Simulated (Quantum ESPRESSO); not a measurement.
# Angle-resolved view of monolayer T-PtS2, strain +3 %, part 3 of 3

How far below the vacuum do the levels of monolayer T-PtS2, strain +3 % lie, and where along the normal do they sit? Spin–orbit coupling is left out of the bands unless a step names it.

Quantum ESPRESSO 7.5; DFT, PBEsol, plane waves, ultrasoft GBRV pseudopotentials, scalar-relativistic.

So far, gap on the k-mesh (eV): step 2 (relaxation) 1.84; step 3 (self-consistent run) 1.53.

## (5) Bands by layer

The bands are solved at chosen points on the fixed potential, and their plane-wave coefficients give each state's share by layer.

Input file bands.in:

```
&control
  calculation = 'bands'
  prefix = 'pes'
  outdir = './tmp'
  pseudo_dir = './pp'
  verbosity = 'high'
/
&system
  ibrav = 0
  nat = 3
  ntyp = 2
  ecutwfc = 40.0
  ecutrho = 200.0
  occupations = 'smearing'
  nbnd = 22
  smearing = 'fd'
  degauss = 0.00147
/
&electrons
  conv_thr = 1.8e-08
  mixing_beta = 0.3
  electron_maxstep = 120
  mixing_mode = 'local-TF'
  diago_full_acc = .true.
/
ATOMIC_SPECIES
S 32.0600 s_pbesol_v1.4.uspp.F.UPF
Pt 195.0840 pt_pbesol_v1.4.uspp.F.UPF
CELL_PARAMETERS angstrom
 3.649496020 0.000000000 0.000000000
 -1.824748010 3.160554790 0.000000000
 0.000000000 0.000000000 17.287615190
ATOMIC_POSITIONS crystal
S 0.333333510 0.666667010 0.566163410
Pt 0.000000000 0.000000000 0.500000000
S 0.666666720 0.333333450 0.433836590
K_POINTS crystal
48
 0.33333333 0.33333333 0.00000000 1
 0.31666667 0.31666667 0.00000000 1
 0.30000000 0.30000000 0.00000000 1
 0.28333333 0.28333333 0.00000000 1
 0.26666667 0.26666667 0.00000000 1
 0.25000000 0.25000000 0.00000000 1
 ! [... 40 more points ...]
 0.36666667 0.26666667 0.00000000 1
 0.35000000 0.30000000 0.00000000 1
```

Launch:

```console
OMP_NUM_THREADS=1 mpirun -n 4 pw.x -nk 4 -in bands.in > bands.out
```

The program printed:

```text
[banner, memory and clock lines left out]
Program PWSCF v.7.5 starts

          URL

     Atomic positions and unit cell read from directory:
     ./tmp/pes.save/

     Message from routine setup:
     using ibrav=0 with symmetry is DISCOURAGED, use correct ibrav instead

     G-vector sticks info

     bravais-lattice index     =            0
     lattice parameter (alat)  =       6.8965  a.u.
     unit-cell volume          =    1345.6370 (a.u.)^3
     number of atoms/cell      =            3
     number of atomic types    =            2
     number of electrons       =        28.00
     number of Kohn-Sham states=           22
     kinetic-energy cutoff     =      40.0000  Ry
     charge density cutoff     =     200.0000  Ry
     Exchange-correlation= SLA  PW   PSX  PSC
                           (   1   4  10   8   0   0   0)

     celldm(1)=   6.896548  celldm(2)=   0.000000  celldm(3)=   0.000000
     celldm(4)=   0.000000  celldm(5)=   0.000000  celldm(6)=   0.000000

     crystal axes: (cart. coord. in units of alat)
               a(1) = (   1.000000   0.000000   0.000000 )
               a(2) = (  -0.500000   0.866025   0.000000 )
               a(3) = (   0.000000   0.000000   4.736987 )

     reciprocal axes: (cart. coord. in units 2 pi/alat)
               b(1) = (  1.000000  0.577351 -0.000000 )
               b(2) = (  0.000000  1.154701  0.000000 )
               b(3) = (  0.000000 -0.000000  0.211105 )

     PseudoPot. # 1 for S  read from file:
     ./pp/s_pbesol_v1.4.uspp.F.UPF
     Pseudo is Ultrasoft + core correction, Zval =  6.0
     Generated by new atomic code, or converted to UPF format
     Using radial grid of  907 points,  6 beta functions with:
                l(1) =   0
                l(2) =   0
                l(3) =   1
                l(4) =   1
                l(5) =   2
                l(6) =   2
     Q(r) pseudized with  8 coefficients,  rinner =    1.300   1.300   1.300
                                                       1.300   1.300

     PseudoPot. # 2 for Pt read from file:
     ./pp/pt_pbesol_v1.4.uspp.F.UPF
     Pseudo is Ultrasoft + core correction, Zval = 16.0
     Generated by new atomic code, or converted to UPF format
     Using radial grid of  985 points,  6 beta functions with:
                l(1) =   0
                l(2) =   0
                l(3) =   1
                l(4) =   1
                l(5) =   2
                l(6) =   2
     Q(r) pseudized with  8 coefficients,  rinner =    1.300   1.300   1.300
                                                       1.300   1.300

     atomic species   valence    mass     pseudopotential
     S                 6.00    32.06000     S ( 1.00)
     Pt               16.00   195.08400     Pt( 1.00)

     12 Sym. Ops., with inversion, found

                                    s                        frac. trans.

      isym =  1     identity

 cryst.   s( 1) = (     1          0          0      )
                  (     0          1          0      )
                  (     0          0          1      )

 cart.    s( 1) = (  1.0000000  0.0000000  0.0000000 )
                  (  0.0000000  1.0000000  0.0000000 )
                  (  0.0000000  0.0000000  1.0000000 )

      isym =  2     180 deg rotation - cart. axis [1,0,0]

 cryst.   s( 2) = (     1          0          0      )
                  (    -1         -1          0      )
                  (     0          0         -1      )

 cart.    s( 2) = (  1.0000000  0.0000000  0.0000000 )
                  (  0.0000000 -1.0000000  0.0000000 )
                  (  0.0000000  0.0000000 -1.0000000 )

      isym =  3     120 deg rotation - cryst. axis [0,0,1]

 cryst.   s( 3) = (     0          1          0      )
                  (    -1         -1          0      )
                  (     0          0          1      )

 cart.    s( 3) = ( -0.5000000 -0.8660258  0.0000000 )
[...]
isym =  4     120 deg rotation - cryst. axis [0,0,-1]

 cryst.   s( 4) = (    -1         -1          0      )
[...]
cart.    s( 4) = ( -0.5000000  0.8660258  0.0000000 )
[...]
isym =  5     180 deg rotation - cryst. axis [0,1,0]

 cryst.   s( 5) = (    -1         -1          0      )
[...]
cart.    s( 5) = ( -0.5000000 -0.8660258  0.0000000 )
[...]
isym =  6     180 deg rotation - cryst. axis [1,1,0]

 cryst.   s( 6) = (     0          1          0      )
[...]
cart.    s( 6) = ( -0.5000000  0.8660258  0.0000000 )
[...]
isym =  7     inversion

 cryst.   s( 7) = (    -1          0          0      )
[...]
cart.    s( 7) = ( -1.0000000  0.0000000  0.0000000 )
[...]
isym =  8     inv. 180 deg rotation - cart. axis [1,0,0]

 cryst.   s( 8) = (    -1          0          0      )
[...]
cart.    s( 8) = ( -1.0000000  0.0000000  0.0000000 )
[...]
isym =  9     inv. 120 deg rotation - cryst. axis [0,0,1]

 cryst.   s( 9) = (     0         -1          0      )
[...]
cart.    s( 9) = (  0.5000000  0.8660258  0.0000000 )
[...]
isym = 10     inv. 120 deg rotation - cryst. axis [0,0,-1]

 cryst.   s(10) = (     1          1          0      )
[...]
k(    2) = (   0.3166667   0.5484830   0.0000000), wk =   0.0416667
        k(    3) = (   0.3000000   0.5196155   0.0000000), wk =   0.0416667
        k(    4) = (   0.2833333   0.4907480   0.0000000), wk =   0.0416667
        k(    5) = (   0.2666667   0.4618804   0.0000000), wk =   0.0416667
        k(    6) = (   0.2500000   0.4330129   0.0000000), wk =   0.0416667
        k(    7) = (   0.2333333   0.4041454   0.0000000), wk =   0.0416667
        k(    8) = (   0.2166667   0.3752779   0.0000000), wk =   0.0416667
        k(    9) = (   0.2000000   0.3464103   0.0000000), wk =   0.0416667
        k(   10) = (   0.1833333   0.3175428   0.0000000), wk =   0.0416667
[...]
cryst. coord.
[...]
k(   44) = (   0.4166667   0.1666667   0.0000000), wk =   0.0416667
        k(   45) = (   0.4000000   0.2000000   0.0000000), wk =   0.0416667
        k(   46) = (   0.3833333   0.2333333   0.0000000), wk =   0.0416667
        k(   47) = (   0.3666667   0.2666667   0.0000000), wk =   0.0416667
        k(   48) = (   0.3500000   0.3000000   0.0000000), wk =   0.0416667

     Dense  grid:    64323 G-vectors     FFT dimensions: (  32,  32, 150)

     Smooth grid:    45947 G-vectors     FFT dimensions: (  27,  27, 135)

     Dynamical RAM for                 wfc:       1.93 MB

     Dynamical RAM for     wfc (w. buffer):       1.93 MB

     Dynamical RAM for           str. fact:       1.96 MB

     Dynamical RAM for           local pot:       0.00 MB

     Dynamical RAM for          nlocal pot:       4.74 MB

     Dynamical RAM for                qrad:       2.27 MB

     Dynamical RAM for          rho,v,vnew:       6.46 MB

     Dynamical RAM for           G-vectors:       4.03 MB

     Dynamical RAM for          h,s,v(r/c):       0.09 MB

     Dynamical RAM for          <psi|beta>:       0.02 MB

     Dynamical RAM for                 psi:       3.86 MB

     Dynamical RAM for                hpsi:       3.86 MB

     Dynamical RAM for                spsi:       3.86 MB

     Dynamical RAM for      wfcinit/wfcrot:       3.87 MB

     Dynamical RAM for           addusdens:      46.86 MB

     The potential is recalculated from file :
     ./tmp/pes.save/charge-density

     negative rho (up, down):  1.713E-01 0.000E+00
     Starting wfcs are   20 randomized atomic wfcs +    2 random wfcs

     Band Structure Calculation
     Davidson diagonalization with overlap

     Computing kpt #:     1  of    12 on this pool

     Computing kpt #:     2  of    12 on this pool

     Computing kpt #:     3  of    12 on this pool

     Computing kpt #:     4  of    12 on this pool

     Computing kpt #:     5  of    12 on this pool
     c_bands:  1 eigenvalues not converged

     Computing kpt #:     6  of    12 on this pool

     Computing kpt #:     7  of    12 on this pool

     Computing kpt #:     8  of    12 on this pool

     Computing kpt #:     9  of    12 on this pool

     Computing kpt #:    10  of    12 on this pool

     Computing kpt #:    11  of    12 on this pool

     Computing kpt #:    12  of    12 on this pool

     ethr =  6.43E-11,  avg # of iterations = 65.1

     End of band structure calculation

          k = 0.3333 0.5774 0.0000 (  5733 PWs)   bands (ev):

   -54.8370 -54.8370 -54.6075 -14.0972 -14.0972  -7.5045  -7.1056  -7.1056
    -5.3569  -5.3569  -4.4889  -3.9979  -2.7410  -2.7410   0.2190   0.2190
     5.0301   7.0817   7.1697   7.1697   7.2230   7.9489

          k = 0.3167 0.5485 0.0000 (  5733 PWs)   bands (ev):

   -54.8377 -54.8362 -54.6075 -14.1135 -14.0895  -7.5443  -7.1015  -7.0484
    -5.3710  -5.3586  -4.4775  -3.9937  -2.8402  -2.6430   0.1688   0.2831
     5.0083   6.8280   7.0672   7.3508   7.3620   7.8715

          k = 0.3000 0.5196 0.0000 (  5743 PWs)   bands (ev):

   -54.8382 -54.8353 -54.6076 -14.1528 -14.0775  -7.6019  -7.0947  -6.9385
    -5.3933  -5.3850  -4.4440  -3.9692  -2.9521  -2.5307   0.1284   0.3553
     4.9581   6.4904   7.0230   7.3907   7.5473   7.7528

          k = 0.2833 0.4907 0.0000 (  5755 PWs)   bands (ev):

   -54.8386 -54.8345 -54.6076 -14.2164 -14.0608  -7.6301  -7.0874  -6.8323
    -5.4354  -5.4188  -4.3929  -3.9115  -3.0604  -2.4108   0.0983   0.4202
     4.8970   6.1847   6.9116   7.3528   7.5870   7.6978

          k = 0.2667 0.4619 0.0000 (  5763 PWs)   bands (ev):

   -54.8388 -54.8337 -54.6077 -14.3041 -14.0392  -7.6179  -7.0832  -6.7520
    -5.5019  -5.4432  -4.3329  -3.8165  -3.1447  -2.2899   0.0788   0.4631
     4.8360   5.9189   6.7034   7.2922   7.4094   7.7875

          k = 0.2500 0.4330 0.0000 (  5769 PWs)   bands (ev):

[...]
4.7822   5.6967   6.4264   7.2027   7.2469   7.4428

          k = 0.2333 0.4041 0.0000 (  5767 PWs)   bands (ev):

[...]
4.7398   5.5167   6.1246   6.9600   7.1096   7.2389

          k = 0.2167 0.3753 0.0000 (  5771 PWs)   bands (ev):

[...]
4.7120   5.3710   5.8226   6.6972   6.8006   7.2799

          k = 0.2000 0.3464 0.0000 (  5745 PWs)   bands (ev):

[...]
4.7009   5.2468   5.5315   6.4289   6.5198   7.3658

          k = 0.1833 0.3175 0.0000 (  5757 PWs)   bands (ev):

[...]
4.7074   5.1294   5.2569   6.1636   6.2671   7.2024

[...]
k = 0.4167 0.4330 0.0000 (  5753 PWs)   bands (ev):

[...]
4.2802   5.8883   6.9725   7.0918   7.1521   7.9043

          k = 0.4000 0.4619 0.0000 (  5765 PWs)   bands (ev):

[...]
4.5107   6.1899   6.8969   7.1405   7.2926   8.0656

          k = 0.3833 0.4907 0.0000 (  5755 PWs)   bands (ev):

[...]
-5.4425  -5.3536  -4.4102  -4.0475  -2.9153  -2.6275   0.2154   0.4114
     4.7279   6.4754   6.8593   7.1308   7.4911   8.1229

          k = 0.3667 0.5196 0.0000 (  5735 PWs)   bands (ev):

   -54.8384 -54.8352 -54.6076 -14.1202 -14.1020  -7.6758  -7.0995  -6.8493
    -5.4050  -5.3542  -4.4500  -4.0144  -2.8752  -2.6268   0.1741   0.3431
     4.8992   6.7428   6.8867   7.1182   7.6433   8.0065

          k = 0.3500 0.5485 0.0000 (  5725 PWs)   bands (ev):

   -54.8377 -54.8361 -54.6075 -14.1012 -14.1008  -7.5582  -7.1052  -7.0294
    -5.3746  -5.3524  -4.4783  -3.9998  -2.8188  -2.6667   0.1783   0.2779
     5.0002   6.9897   6.9898   7.1064   7.5363   7.8860

     XML data file, pseudopotentials, collected wavefunctions

                                        0.00s GPU  (     860 calls)
```

Run time: 32 s. Hardware: 4 MPI ranks of Arm Neoverse V1, shared host.

A(k,E), total over k along the path and E. Zero: valence-band maximum.

Ten even steps from '_' (0.0 eV⁻¹) to '@' (4.8 eV⁻¹), each cell a mean:
```
____________________--==++==--..______::--------::__________
____________________________________________________________
____________________________________________________________
____________________________________________________________
____________________--++##++--::________..::::::..__________
____......____..::----______::::--::::--::----==++**==..____
**++====++****==--::__________::::____--::..________::++****
__________________________________::--______________________
____________________________________________________________
____________....____________________________________________
____::----::::++######==--==##%%##**----..__________________
++++::____--**--::..::##@@##::..::--++--::--..____..--++++**
__::----++==______..::..____::..______--**..::--++**--::..__
::::----..__..::::::__________..----::....++++--..____..::::
====--------::..____________________....::--++@@%%##**++====
__________________--++##**##**==::....::::::::__..::..______
##******++==++++**--__________::==--::::------::--==++##**##
________......____________________::--::..::------==--______
____::--------::----....__....::----------::__________--..__
####++====**++--____::::::::::..__::--------------::--==++##
--------::__..--****##**++++##****==----::..__________::----
__________________________________________::--------::..____
```
Columns: k along the path (Å⁻¹) from 0 to 2.72; rows upwards: E (eV) from -6.64 to 5.53.

A(k,E), top over k along the path and E. Zero: valence-band maximum.

Values in eV⁻¹, 12 rows by 16 columns, each cell a mean:
```
0.00 0.00 0.00 0.01 0.01 0.20 0.36 0.31 0.06 0.02 0.13 0.17 0.15 0.07 0.00 0.00
0.00 0.00 0.00 0.00 0.00 0.01 0.01 0.01 0.01 0.00 0.00 0.00 0.00 0.00 0.00 0.00
0.01 0.01 0.01 0.01 0.03 0.13 0.18 0.15 0.09 0.07 0.09 0.10 0.10 0.08 0.01 0.01
0.20 0.19 0.18 0.18 0.14 0.05 0.01 0.02 0.09 0.08 0.11 0.09 0.09 0.12 0.20 0.21
0.01 0.01 0.01 0.01 0.01 0.01 0.00 0.01 0.01 0.03 0.01 0.00 0.00 0.00 0.00 0.01
0.01 0.10 0.13 0.22 0.30 0.26 0.11 0.20 0.32 0.26 0.14 0.01 0.00 0.00 0.01 0.01
0.20 0.17 0.18 0.15 0.05 0.13 0.33 0.24 0.06 0.09 0.17 0.19 0.19 0.26 0.24 0.20
0.11 0.09 0.05 0.04 0.05 0.03 0.01 0.01 0.06 0.06 0.05 0.15 0.13 0.06 0.08 0.11
0.20 0.05 0.02 0.01 0.03 0.02 0.01 0.02 0.03 0.02 0.03 0.04 0.03 0.07 0.12 0.20
0.04 0.13 0.14 0.10 0.04 0.01 0.00 0.01 0.02 0.08 0.11 0.17 0.18 0.19 0.12 0.04
0.09 0.10 0.13 0.15 0.14 0.14 0.12 0.14 0.14 0.14 0.11 0.04 0.03 0.03 0.05 0.09
0.03 0.04 0.01 0.01 0.04 0.04 0.03 0.03 0.04 0.03 0.04 0.06 0.05 0.04 0.05 0.04
```
Columns: k along the path (Å⁻¹) from 0 to 2.72; rows upwards: E (eV) from -6.64 to 5.53.

A(k,E), middle over k along the path and E. Zero: valence-band maximum.

Values in eV⁻¹, 12 rows by 16 columns, each cell a mean:
```
0.00 0.00 0.00 0.00 0.01 0.05 0.18 0.10 0.02 0.02 0.18 0.24 0.23 0.10 0.01 0.00
0.00 0.00 0.00 0.00 0.01 0.01 0.02 0.01 0.01 0.01 0.01 0.01 0.01 0.01 0.01 0.00
0.02 0.02 0.02 0.01 0.10 0.40 0.57 0.47 0.26 0.19 0.21 0.23 0.28 0.22 0.03 0.02
0.56 0.55 0.56 0.56 0.43 0.15 0.02 0.06 0.27 0.28 0.41 0.34 0.35 0.41 0.60 0.58
0.02 0.02 0.02 0.03 0.02 0.01 0.01 0.01 0.02 0.09 0.03 0.01 0.01 0.01 0.01 0.02
0.04 0.27 0.26 0.34 0.55 0.43 0.16 0.31 0.55 0.43 0.18 0.03 0.01 0.01 0.03 0.03
0.82 0.54 0.53 0.50 0.17 0.21 0.45 0.34 0.15 0.35 0.69 0.35 0.23 0.56 0.72 0.84
0.22 0.69 0.74 0.51 0.26 0.09 0.04 0.04 0.20 0.33 0.40 1.09 1.40 1.13 0.66 0.23
1.29 0.39 0.11 0.08 0.59 0.94 1.10 1.05 0.81 0.44 0.47 0.47 0.39 0.40 0.65 1.29
0.23 0.56 0.54 0.58 0.27 0.05 0.04 0.04 0.13 0.37 0.36 0.53 0.51 0.65 0.60 0.23
0.70 0.78 0.98 1.05 0.73 0.45 0.36 0.41 0.54 0.95 0.82 0.43 0.44 0.34 0.44 0.68
0.23 0.26 0.09 0.10 0.57 0.97 0.88 0.98 0.80 0.31 0.28 0.36 0.35 0.30 0.34 0.25
```
Columns: k along the path (Å⁻¹) from 0 to 2.72; rows upwards: E (eV) from -6.64 to 5.53.

Peaks of A(k,E) at the labelled points: for each region the eleven nearest the zero at most, each over 6 % of that point's highest, and the highest may be left out; weight and spread sum the levels within three half widths or 0.3 eV, so near peaks share levels. Peaks of the spectral function, the first 40 of 74 rows:

```tsv
point	weight on	E (eV)	A (1/eV)	weight near the peak	rms spread of levels (eV)
K	total	-5.7	6.439	1	0
K	total	-5.3	12.47	2	0
K	total	-3.56	12.78	2	0
K	total	-2.7	6.33	1	0
K	total	-2.2	6.473	1	0
K	total	-0.94	12.68	2	0
K	total	2.02	12.66	2	0
K	top	-5.7	0.276	0.043	0
K	top	-5.3	0.522	0.084	0
K	top	-3.56	1.341	0.21	0
K	top	-2.7	0.124	0.018	0
K	top	-2.2	0.671	0.105	0
K	top	-0.94	1.39	0.219	0
K	top	2.02	1.455	0.23	0
K	middle	-5.7	1.933	0.299	0
K	middle	-5.3	3.953	0.634	0
K	middle	-3.56	7.089	1.111	0
K	middle	-2.7	2.97	0.473	0
K	middle	-2.2	0.442	0.061	0
K	middle	-0.94	6.018	0.95	0
K	middle	2.02	3.993	0.631	0
Γ	total	-5.96	12.73	2	0
Γ	total	-5.1	6.28	1	0
Γ	total	-3.04	12.63	2	0
Γ	total	-0.7	13.21	4	0.069
Γ	total	-0.58	14.23	4	0.069
Γ	total	3.08	12.68	2	0
Γ	total	5.2	6.477	1	0
Γ	total	5.52	6.402	1	0
Γ	top	-5.96	0.182	0.028	0
Γ	top	-5.1	0.94	0.151	0
Γ	top	-0.7	2.1	0.485	0.063
Γ	top	-0.58	1.225	0.485	0.063
Γ	top	3.08	1.163	0.183	0
Γ	top	5.2	1.764	0.275	0
Γ	top	5.52	1.255	0.195	0
Γ	middle	-5.96	6.954	1.093	0
Γ	middle	-5.1	2.406	0.382	0
Γ	middle	-3.04	7.218	1.144	0
Γ	middle	-0.7	2.796	0.64	0.063
```

States with weight above 0.08 nearest the zero at K of the zone, within the window kept, -6.5 to 5.5 eV (levels that the program groups as degenerate share a row):

```tsv
E (eV)	weight, total	weight, top	weight, middle
-5.71	1.00	0.04	0.30
-5.31	2.00	0.08	0.63
-3.56	2.00	0.21	1.11
-2.69	1.00	0.02	0.47
-2.20	1.00	0.10	0.06
-0.94	2.00	0.22	0.95
2.02	2.00	0.23	0.63
```

States with weight above 0.08 nearest the zero at Γ of the zone, within the window kept, -6.5 to 5.5 eV (levels that the program groups as degenerate share a row):

```tsv
E (eV)	weight, total	weight, top	weight, middle
-5.96	2.00	0.03	1.09
-5.11	1.00	0.15	0.38
-3.04	2.00	0.01	1.14
-0.72	1.00	0.13	0.17
-0.70	1.00	0.20	0.28
-0.57	2.00	0.15	0.19
3.08	2.00	0.18	0.60
5.21	1.00	0.28	0.09
5.53	1.00	0.20	0.17
```

States with weight above 0.08 nearest the zero at M of the zone, within the window kept, -6.5 to 5.5 eV (levels that the program groups as degenerate share a row):

```tsv
E (eV)	weight, total	weight, top	weight, middle
-5.17	1.00	0.02	0.40
-4.02	1.00	0.09	0.40
-3.86	1.00	0.12	0.17
-2.51	1.00	0.06	0.20
-2.50	1.00	0.00	0.79
-2.44	1.00	0.01	0.65
-1.76	1.00	0.10	0.37
-1.30	1.00	0.20	0.19
2.49	1.00	0.10	0.43
2.90	1.00	0.10	0.23
```

## (6) Outcome

| Property | Result |
| --- | --- |
| ionisation potential | 6.26 eV |
| electron affinity (Kohn–Sham) | 4.73 eV |

What this shows: The valence top of monolayer T-PtS2, strain +3 % lies 6.26 eV below the vacuum and the lowest empty level 4.73 eV. The gap on the path is indirect, from a point between K and Γ to a point between Γ and M. The strain counts from the parent's lattice, not from this functional's own. Spin–orbit coupling is left out, which matters for the heavy atoms here. The affinity uses the Kohn–Sham gap, which is too small, so the true affinity is lower and the true ionisation potential usually higher.

[Logs are printed without paths, hosts, clocks, repeated set-up lines and the standing remarks that a program may print on its own settings, such as how far it seeks lower states.]

[Hosts, paths, dates, database ids (printed as entryN), source tags and the programs' standing remarks are cut or masked in the printed files.]

[Maps of the electrostatic potential energy from the unnamed code leave out the sawtooth potential of an applied field or a dipole correction, so their vacuum need not be flat; work functions include it.]
